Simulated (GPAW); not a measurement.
# Near-edge structure at the Ge K edge of Mg2Ge (Fm-3m)

What does one-electron theory with a core hole give for the Ge K edge of Mg2Ge (Fm-3m)?

Main program and level: GPAW 26.7.0; X-ray absorption from dipole matrix elements to empty bands, plane-wave PAW revPBE.

The database entry behind the starting cell differs from later determinations by our own check (0.1 to 0.3 % short, probably kX units), so it need not match the best structure at ambient conditions.

**1. Set-up**

The structure is cubic, space group Fm-3m (No. 225). Conventional cell: a = 6.378 Å, b = 6.378 Å, c = 6.378 Å, α = 90.00°, β = 90.00°, γ = 90.00°. Nearest to Ge lie 8 Mg at 2.76 Å. Mg has 4 Ge at 2.76 Å nearest. Farther neighbours are not listed.

**2. Ground state of the crystal**

The ground state comes first: it tells whether the system has a gap, which decides how the excited electron is treated.

Contents of scf.py:

```python
import numpy as np
from ase import Atoms
from ase.parallel import parprint, paropen
from gpaw import GPAW, PW, FermiDirac, Mixer, MixerDif, setup_paths
from gpaw.test import gen
setup_paths.insert(0, '.')
gen('Ge', name='nch1s', xcname='revPBE', corehole=(1, 0, 0), write_xml=True)
from gpaw.mpi import world
world.barrier()

atoms = Atoms('GeMg2',
    cell=[[0, 3.189, 3.189],
     [3.189, 0, 3.189],
     [3.189, 3.189, 0]],
    scaled_positions=[[0, 0, 0],
     [0.75, 0.75, 0.75],
     [0.25, 0.25, 0.25]],
    pbc=True)
atoms.calc = calc = GPAW(legacy_gpaw=True, mode=PW(430), xc='revPBE', setups={0: 'nch1s'},
    kpts={'size': (7, 7, 7), 'gamma': True}, occupations=FermiDirac(0.05),
    charge=0, mixer=Mixer(0.1, 5, 50), maxiter=150,
    convergence={'density': 0.0001}, txt='scf.txt')
energy = atoms.get_potential_energy() + calc.get_reference_energy()
ef = calc.get_fermi_level()
out = dict(energy=energy, fermi=ef, forces=atoms.get_forces().tolist())
parprint(f'all-electron energy {energy:.4f} eV, Fermi level {ef:.4f} eV')
ev = np.array([[calc.get_eigenvalues(k, s) for k in range(len(calc.get_ibz_k_points()))] for s in range(calc.get_number_of_spins())])
out['homo'], out['lumo'], out['counts'] = ev[ev < ef].max(), ev[ev > ef].min(), sorted(set((ev < ef).sum((0, 2)).tolist()))
out['filled'] = (ev[:, 0] < ef).sum(1).tolist()
import json
with paropen('out.json', 'w') as f:
    json.dump(out, f)
```

Launch:

```console
$ OMP_NUM_THREADS=1 mpirun -n 4 gpaw python scf.py
```

Numbers of over 12 decimals in the logs are rounded to 6 here.

The program printed:

```text
Input parameters:
  convergence: {density: 0.0001}
  kpts: {gamma: True,
         size: (7, 7, 7)}
  maxiter: 150
  mixer: {backend: pulay,
          beta: 0.1,
          method: separate,
          nmaxold: 5,
          weight: 50}
  mode: {ecut: 430.0,
         name: pw}
  occupations: {fixmagmom: False,
                name: fermi-dirac,
                width: 0.05}
  setups: {0: nch1s}
  xc: revPBE

Initialize ...

[... PAW data sets ...]

Reference energy: -68005.687256  # eV

Spin-paired calculation

[... convergence settings ...]
Symmetries present (total): 48
  [... symmetry matrices ...]

343 k-points: 7 x 7 x 7 Monkhorst-Pack grid
20 k-points in the irreducible part of the Brillouin zone
       k-points in crystal coordinates                weights
   0:     0.00000000    0.00000000    0.00000000          1/343
   1:     0.14285714    0.14285714    0.00000000          6/343
   2:     0.14285714    0.14285714    0.14285714          8/343
   3:     0.28571429    0.14285714    0.14285714         12/343
   4:     0.28571429    0.28571429    0.00000000          6/343
   5:     0.28571429    0.28571429    0.14285714         24/343
   6:     0.28571429    0.28571429    0.28571429          8/343
   7:     0.42857143   -0.28571429   -0.28571429         12/343
   8:     0.42857143    0.28571429   -0.42857143         48/343
   9:     0.42857143    0.28571429   -0.28571429         24/343
          ...
  19:     0.42857143    0.42857143    0.42857143          8/343

Wave functions: Plane wave expansion
  Cutoff energy: 430.000 eV
  Number of coefficients (min, max): 1298, 1363
  Pulay-stress correction: 0.000000 eV/Ang^3 (de/decut=0.000000)
  Using FFTW library
  Wavefunction extrapolation:
    Improved wavefunction reuse through dual PAW basis

Occupation numbers: Fermi-Dirac:
  width: 0.0500  # eV

Eigensolver
   Davidson(niter=2)

Densities:
  Coarse grid: 24*24*24 grid
  Fine grid: 48*48*48 grid
  Total Charge: 0.000000

Density mixing:
  Method: separate
  Backend: pulay
  Linear mixing parameter: 0.1
  old densities: 5
  Width of damping distribution: 1.1
  Damping of long wavelength oscillations: 50

[... Hamiltonian set-up ...]
Number of atoms: 3
Number of atomic orbitals: 20
Number of bands in calculation: 19
Number of valence electrons: 24
Bands to converge: occupied

... initialized

Initializing position-dependent things.

Density initialized from atomic densities
Creating initial wave functions:
  19 bands from LCAO basis set

                      Mg

            Mg

       Ge

Atomic positions and initial magnetic moments

Positions:
   0 Ge     0.000000    0.000000    0.000000    ( 0.0000,  0.0000,  0.0000)
   1 Mg     4.783500    4.783500    4.783500    ( 0.0000,  0.0000,  0.0000)
   2 Mg     1.594500    1.594500    1.594500    ( 0.0000,  0.0000,  0.0000)

Unit cell:
           periodic     x           y           z      points  spacing
  1. axis:    yes    0.000000    3.189000    3.189000    24     0.1534
  2. axis:    yes    3.189000    0.000000    3.189000    24     0.1534
  3. axis:    yes    3.189000    3.189000    0.000000    24     0.1534

  Lengths:   4.509927   4.509927   4.509927
  Angles:   60.000000  60.000000  60.000000

Effective grid spacing dv^(1/3) = 0.1674

iter:   1    -8.076613
iter:   2    -7.996513   -0.54  -1.16
iter:   3    -7.832005   -0.88  -1.23
iter:   4    -7.843574   -1.44  -1.66
iter:   5    -7.844715   -1.92  -1.88
iter:   6    -7.844675c  -2.33  -2.74
iter:   7    -7.844439c  -3.95  -2.83
iter:   8    -7.844331c  -4.74  -3.02
iter:   9    -7.844344c  -5.26  -3.43
iter:  10    -7.844336c  -5.83  -4.13c
iter:  11    -7.844337c  -6.98  -4.32c
iter:  12    -7.844337c  -7.69c -4.75c

Converged after 12 iterations.

Dipole moment: (-0.000000, -0.000000, -0.000000) |e|*Ang

Energy contributions relative to reference atoms: (reference = -68005.687256)

Kinetic:        +12.817846
Potential:       -8.269812
External:        +0.000000
XC:             -12.375683
Entropy (-ST):   -0.000696
Local:           -0.016340
SIC:             +0.000000
--------------------------
Free energy:     -7.844685
Extrapolated:    -7.844337

Showing only first 2 kpts
 Kpt  Band  Eigenvalues  Occupancy
  0    10      4.62556    1.84992
  0    11      4.62556    1.84992
  0    12      5.78319    0.00000
  0    13      7.46014    0.00000

  1    10      3.99611    2.00000
  1    11      3.99611    2.00000
  1    12      6.78652    0.00000
  1    13      7.17279    0.00000

Fermi level: 4.75114

Gap: 0.281 eV
Transition (v -> c):
  (s=0, k=0, n=11, [0.00, 0.00, 0.00]) -> (s=0, k=16, n=12, [0.43, 0.43, 0.00])
Direct/indirect transitions are different
Direct gap: 1.158 eV
Transition at: (s=0, k=0, n=11, [0.00, 0.00, 0.00])

Forces in eV/Ang:
  0 Ge    0.00000    0.00000    0.00000
  1 Mg    0.00000    0.00000   -0.00000
  2 Mg    0.00000   -0.00000    0.00000
Scalar-relativistic atomic revPBE calculation for Ge (Germanium, Z=32)
Core hole in 1s state (1s occupation: 2.0)
600 radial gridpoints.
|------------------------------------------------|
|------------------------------------------------|
[... the atom generator's iteration count ...]

Energy contributions:
-------------------------
Kinetic:    +2135.659961
XC:           -79.653144
Potential:  -4154.467007
-------------------------
Total:      -2098.460189

state      eigenvalue         ekin         rmax
-----------------------------------------------
1s^2.0 :  -402.605542   516.684859        0.031
2s^2.0 :   -50.396227    99.344185        0.176
2p^6.0 :   -44.049680    96.679122        0.141
3s^2.0 :    -6.191440    22.624313        0.542
3p^6.0 :    -4.249405    20.210482        0.543
3d^10.0:    -1.075354    14.953873        0.504
4s^2.0 :    -0.428582     2.432540        1.748
4p^2.0 :    -0.141558     1.305908        2.220
-----------------------------------------------
(units: Bohr and Hartree)

Generating PAW setup
Kinetic energy of the core from tauc = 2151.615079
Cutoffs:
rc(s)=1.900
rc(p)=1.900
rc(d)=1.900
rc(vbar)=1.710
rc(comp)=1.900
rc(nct)=1.900

Kinetic energy of the core states: 2128.183064
Charge: 0.0
Core electrons: 28.0
Valence electrons: 4.0
Pseudo-core charge: 2.323323
Shape function alpha=2.770
Pseudo-electron charge 6.553567
state    eigenvalue         norm
--------------------------------
4s(2) :    -0.428582     1.105321
*s    :     0.571418
4p(2) :    -0.141558     1.009801
*p    :     0.858442
*d    :     0.000000
--------------------------------

Diagonalizing with gridspacing h=0.050

state   all-electron     PAW
-------------------------------
4s:      -0.428582    -0.428855
4p:      -0.141558    -0.141741
*d:                    0.029137
*f:                    0.064482
-------------------------------
all-electron energy -68013.5316 eV, Fermi level 4.7511 eV
```

Wall time 5.2 s (4 MPI ranks of Arm Neoverse V2, shared host); peak memory 0.18 GiB; 20 s of CPU time.

The mesh shows a gap of only 0.28 eV, so the system is treated as a metal and the core electron is put at the Fermi level (neutral cell).

**3. Spectrum without a core hole, Ge atom 1**

This cheap baseline ignores the attraction of the hole: it shows the absorber's empty states as they are in the ground state. The data set with a hole of occupation 0 only carries the core orbital.

The absorber has 8 Mg at 2.76 Å (cubic, site symmetry m-3m).

Contents of xas.py:

```python
import numpy as np
from ase import Atoms
from ase.parallel import parprint, paropen
from gpaw import GPAW, PW, FermiDirac, Mixer, MixerDif, setup_paths
from gpaw.test import gen
setup_paths.insert(0, '.')
gen('Ge', name='nch1s', xcname='revPBE', corehole=(1, 0, 0), write_xml=True)
from gpaw.mpi import world
world.barrier()

atoms = Atoms('GeMg2',
    cell=[[0, 3.189, 3.189],
     [3.189, 0, 3.189],
     [3.189, 3.189, 0]],
    scaled_positions=[[0, 0, 0],
     [0.75, 0.75, 0.75],
     [0.25, 0.25, 0.25]],
    pbc=True)
atoms.calc = calc = GPAW(legacy_gpaw=True, mode=PW(430), xc='revPBE', setups={0: 'nch1s'},
    kpts={'size': (9, 9, 9), 'gamma': True}, occupations=FermiDirac(0.1),
    charge=0, mixer=Mixer(0.1, 5, 50), maxiter=150,
    convergence={'density': 0.0001}, txt='scf.txt')
energy = atoms.get_potential_energy() + calc.get_reference_energy()
ef = calc.get_fermi_level()
out = dict(energy=energy, fermi=ef, forces=atoms.get_forces().tolist())
parprint(f'all-electron energy {energy:.4f} eV, Fermi level {ef:.4f} eV')
ev = np.array([[calc.get_eigenvalues(k, s) for k in range(len(calc.get_ibz_k_points()))] for s in range(calc.get_number_of_spins())])
out['homo'], out['lumo'], out['counts'] = ev[ev < ef].max(), ev[ev > ef].min(), sorted(set((ev < ef).sum((0, 2)).tolist()))
out['filled'] = (ev[:, 0] < ef).sum(1).tolist()

from ase.units import Ha
from gpaw.xas import dipole_matrix_elements
nb = int(calc.get_number_of_electrons() / 2) + 42
top, nb = nb, nb + 8 + nb // 12
nscf = calc.fixed_density(kpts={'size': (7, 7, 7), 'gamma': True}, nbands=nb,
    convergence={'bands': top, 'eigenstates': 1e-5}, maxiter=60, txt='nscf.txt')
cell = atoms.cell.array
ops = [cell.T @ U.T @ np.linalg.inv(cell.T) for U in nscf.wfs.kd.symmetry.op_scc]
E = np.arange(-25, 34, 0.1)
fwhm = np.interp(E, [4, 25], [1.96, 3.5])
Y, X, zero, highest = 0, 0, 1e9, 1e9
for spin in range(nscf.get_number_of_spins()):
    wfs = nscf.wfs
    A = dipole_matrix_elements(wfs.setups[0])
    eps = np.zeros((wfs.kd.nibzkpts, nb))
    d = np.zeros((3, A.shape[1], wfs.kd.nibzkpts, nb), complex)
    for kpt in wfs.kpt_u:
        if kpt.s == spin and 0 in kpt.P_ani:
            eps[kpt.k] = kpt.eps_n * Ha
            d[:, :, kpt.k] = (kpt.weight * wfs.nspins / 2) ** 0.5 * np.inner(A, kpt.P_ani[0])
    world.sum(eps)
    world.sum(d)
    T = np.einsum('amkn,bmkn->abkn', d, d.conj()).real
    T = sum(np.einsum('ai,ijkn,bj->abkn', R, T, R) for R in ops) / len(ops)
    empty = eps > ef
    zero, highest = min(zero, eps[empty].min()), min(highest, eps[:, top - 1].min())
    lines = [(eps, T, empty)] if spin == 0 else lines + [(eps, T, empty)]
for eps, T, empty in lines:
    f = np.einsum('aakn->akn', T).reshape(3, -1)
    x = eps.ravel() - zero
    w = np.interp(x, E, fwhm) / 2.35482
    g = np.exp(-0.5 * ((E[:, None] - x) / w) ** 2) / (w * (2 * np.pi) ** 0.5)
    Y = Y + (f * empty.ravel()) @ g.T
    X = X + (f * ~empty.ravel()) @ g.T
out.update(E=E.round(2).tolist(), xas=Y.tolist(), xes=X.tolist(), zero=zero, valid=highest - zero, nk=len(eps), nb=nb)
for i in range(0, len(E), 10):
    parprint(f'{E[i]:7.2f}', *(f'{v:10.3e}' for v in Y[:, i]))
import json
with paropen('out.json', 'w') as f:
    json.dump(out, f)
```

Launch:

```console
$ OMP_NUM_THREADS=1 mpirun -n 4 gpaw python xas.py
```

The program printed:

```text
Input parameters:
  convergence: {density: 0.0001}
  kpts: {gamma: True,
         size: (9, 9, 9)}
  maxiter: 150
  mixer: {backend: pulay,
          beta: 0.1,
          method: separate,
          nmaxold: 5,
          weight: 50}
  mode: {ecut: 430.0,
         name: pw}
  occupations: {fixmagmom: False,
                name: fermi-dirac,
                width: 0.1}
  setups: {0: nch1s}
  xc: revPBE

Initialize ...

[...]
*p    :     0.858442
*d    :     0.000000
--------------------------------

Diagonalizing with gridspacing h=0.050

state   all-electron     PAW
-------------------------------
4s:      -0.428582    -0.428855
4p:      -0.141558    -0.141741
*d:                    0.029137
*f:                    0.064482
-------------------------------
all-electron energy -68013.5394 eV, Fermi level 4.7604 eV
[...]
32.00  8.710e-08  8.710e-08  8.710e-08
  33.00  8.524e-08  8.524e-08  8.524e-08
[key lines of the parts left out:]
Converged after 12 iterations.
Dipole moment: (-0.000000, -0.000000, -0.000000) |e|*Ang
Free energy:     -7.854960
Fermi level: 4.76041
```

Run time: 12 s. Hardware: 4 MPI ranks; peak memory 0.21 GiB; 49 s of CPU time.

The Ge K spectrum, Ge atom 1, no core hole (energy from the lowest empty level; intensity scaled to a mean of 1 over the first 20 eV):

```
E (eV)  intensity
  -2.0       0.00
  -1.0       0.00
   0.0       0.05
   1.0       0.25
   2.0       0.57
   3.0       0.79
   4.0       0.99
   5.0       1.14
   6.0       1.17
   7.0       1.39
   8.0       1.24
   9.0       0.80
  10.0       0.80
  11.0       0.95
  12.0       0.97
  13.0       1.05
  14.0       1.08
  15.0       1.04
  16.0       1.13
  17.0       1.25
  18.0       1.26
  19.0       1.33
  20.0       1.42
  21.0       1.32
  22.0       1.02
  23.0       0.75
  24.0       0.65
  25.0       0.63
  26.0       0.61
  27.0       0.60
  28.0       0.64
  29.0       0.71
```

Main maxima below 29 eV (height): 7.2 eV (1.41), 13.8 eV (1.09) and 20.0 eV (1.42). A K edge sees empty p states on the absorber.

The same matrix elements for filled bands give the Ge K emission of Ge atom 1 (ground-state approximation; energy from the lowest empty level, largest value 1):

```
E (eV)  emission
-24.00      0.00
-23.25      0.00
-22.50      0.00
-21.75      0.00
-21.00      0.00
-20.25      0.00
-19.50      0.00
-18.75      0.00
-18.00      0.00
-17.25      0.00
-16.50      0.00
-15.75      0.00
-15.00      0.00
-14.25      0.00
-13.50      0.00
-12.75      0.00
-12.00      0.00
-11.25      0.00
-10.50      0.00
 -9.75      0.00
 -9.00      0.00
 -8.25      0.00
 -7.50      0.00
 -6.75      0.01
 -6.00      0.06
 -5.25      0.21
 -4.50      0.42
 -3.75      0.58
 -3.00      0.74
 -2.25      0.95
 -1.50      0.97
 -0.75      0.69
  0.00      0.30
  0.75      0.08
  1.50      0.01
  2.25      0.00
  3.00      0.00
```

Emission maxima: -1.8 eV (1.00).

**4. Supercell without a hole, the energy reference**

The photon energy needs a difference of total energies, so the cell and mesh of the coming hole run are first run without a hole.

scf.py: that of step 2 with these lines changed.

```diff
@@ -10,12 +10,27 @@
 
-atoms = Atoms('GeMg2',
-    cell=[[0, 3.189, 3.189],
-     [3.189, 0, 3.189],
-     [3.189, 3.189, 0]],
+atoms = Atoms('Ge6Mg12',
+    cell=[[3.189, 6.378, 3.189],
+     [6.378, -3.189, -3.189],
+     [3.189, 3.189, -6.378]],
     scaled_positions=[[0, 0, 0],
-     [0.75, 0.75, 0.75],
-     [0.25, 0.25, 0.25]],
+     [0.5, 0.16666667, 0.16666667],
+     [0, 0.33333333, 0.33333333],
+     [0.5, 0.5, 0.5],
+     [0, 0.66666667, 0.66666667],
+     [0.5, 0.83333333, 0.83333333],
+     [0.125, 0.375, 0.625],
+     [0.625, 0.54166667, 0.79166667],
+     [0.125, 0.70833333, 0.95833333],
+     [0.625, 0.875, 0.125],
+     [0.125, 0.04166667, 0.29166667],
+     [0.625, 0.20833333, 0.45833333],
+     [0.375, 0.125, 0.875],
+     [0.875, 0.29166667, 0.04166667],
+     [0.375, 0.45833333, 0.20833333],
+     [0.875, 0.625, 0.375],
+     [0.375, 0.79166667, 0.54166667],
+     [0.875, 0.95833333, 0.70833333]],
     pbc=True)
 atoms.calc = calc = GPAW(legacy_gpaw=True, mode=PW(430), xc='revPBE', setups={0: 'nch1s'},
-    kpts={'size': (7, 7, 7), 'gamma': True}, occupations=FermiDirac(0.05),
+    kpts={'size': (4, 4, 4), 'gamma': True}, occupations=FermiDirac(0.1),
     charge=0, mixer=Mixer(0.1, 5, 50), maxiter=150,
```

Launch:

```console
$ OMP_NUM_THREADS=1 mpirun -n 4 gpaw python scf.py
```

The program printed:

```text
Input parameters:
  convergence: {density: 0.0001}
  kpts: {gamma: True,
         size: (4, 4, 4)}
  maxiter: 150
  mixer: {backend: pulay,
          beta: 0.1,
          method: separate,
          nmaxold: 5,
          weight: 50}
  mode: {ecut: 430.0,
         name: pw}
  occupations: {fixmagmom: False,
                name: fermi-dirac,
                width: 0.1}
  setups: {0: nch1s}
  xc: revPBE

Initialize ...

[...]
4s(2) :    -0.428582     1.105321
*s    :     0.571418
4p(2) :    -0.141558     1.009801
*p    :     0.858442
*d    :     0.000000
--------------------------------

Diagonalizing with gridspacing h=0.050

state   all-electron     PAW
-------------------------------
4s:      -0.428582    -0.428855
4p:      -0.141558    -0.141741
*d:                    0.029137
*f:                    0.064482
-------------------------------
all-electron energy -408081.2355 eV, Fermi level 4.7458 eV
[key lines of the parts left out:]
Converged after 18 iterations.
Dipole moment: (0.000000, -0.000000, 0.000000) |e|*Ang
Free energy:    -47.130584
Fermi level: 4.74584
```

The job ended after 2.3 min (4 MPI ranks; peak memory 0.44 GiB).

Reference energy: -408081.236 eV with the cores included.

(Continued in part 2 of 3.)

[Banner, clock and machine lines of the logs are left out without a mark of their own.]

[Logs are printed without paths, hosts, clocks, repeated set-up lines and the standing remarks that a program may print on its own settings, such as how far it seeks lower states.]

[Hosts, paths, dates, database ids (printed as entryN), source tags and the programs' standing remarks are cut or masked in the printed files.]

[Lists of maxima count a maximum above −3 eV only where it reaches 4 % of the highest in the window and stands out from its surroundings by 2 % of it (1.5 % where it reaches 55 %); shoulders and weaker maxima are passed over, and of the rest the first, up to two pre-edge ones and the few strongest are named.]
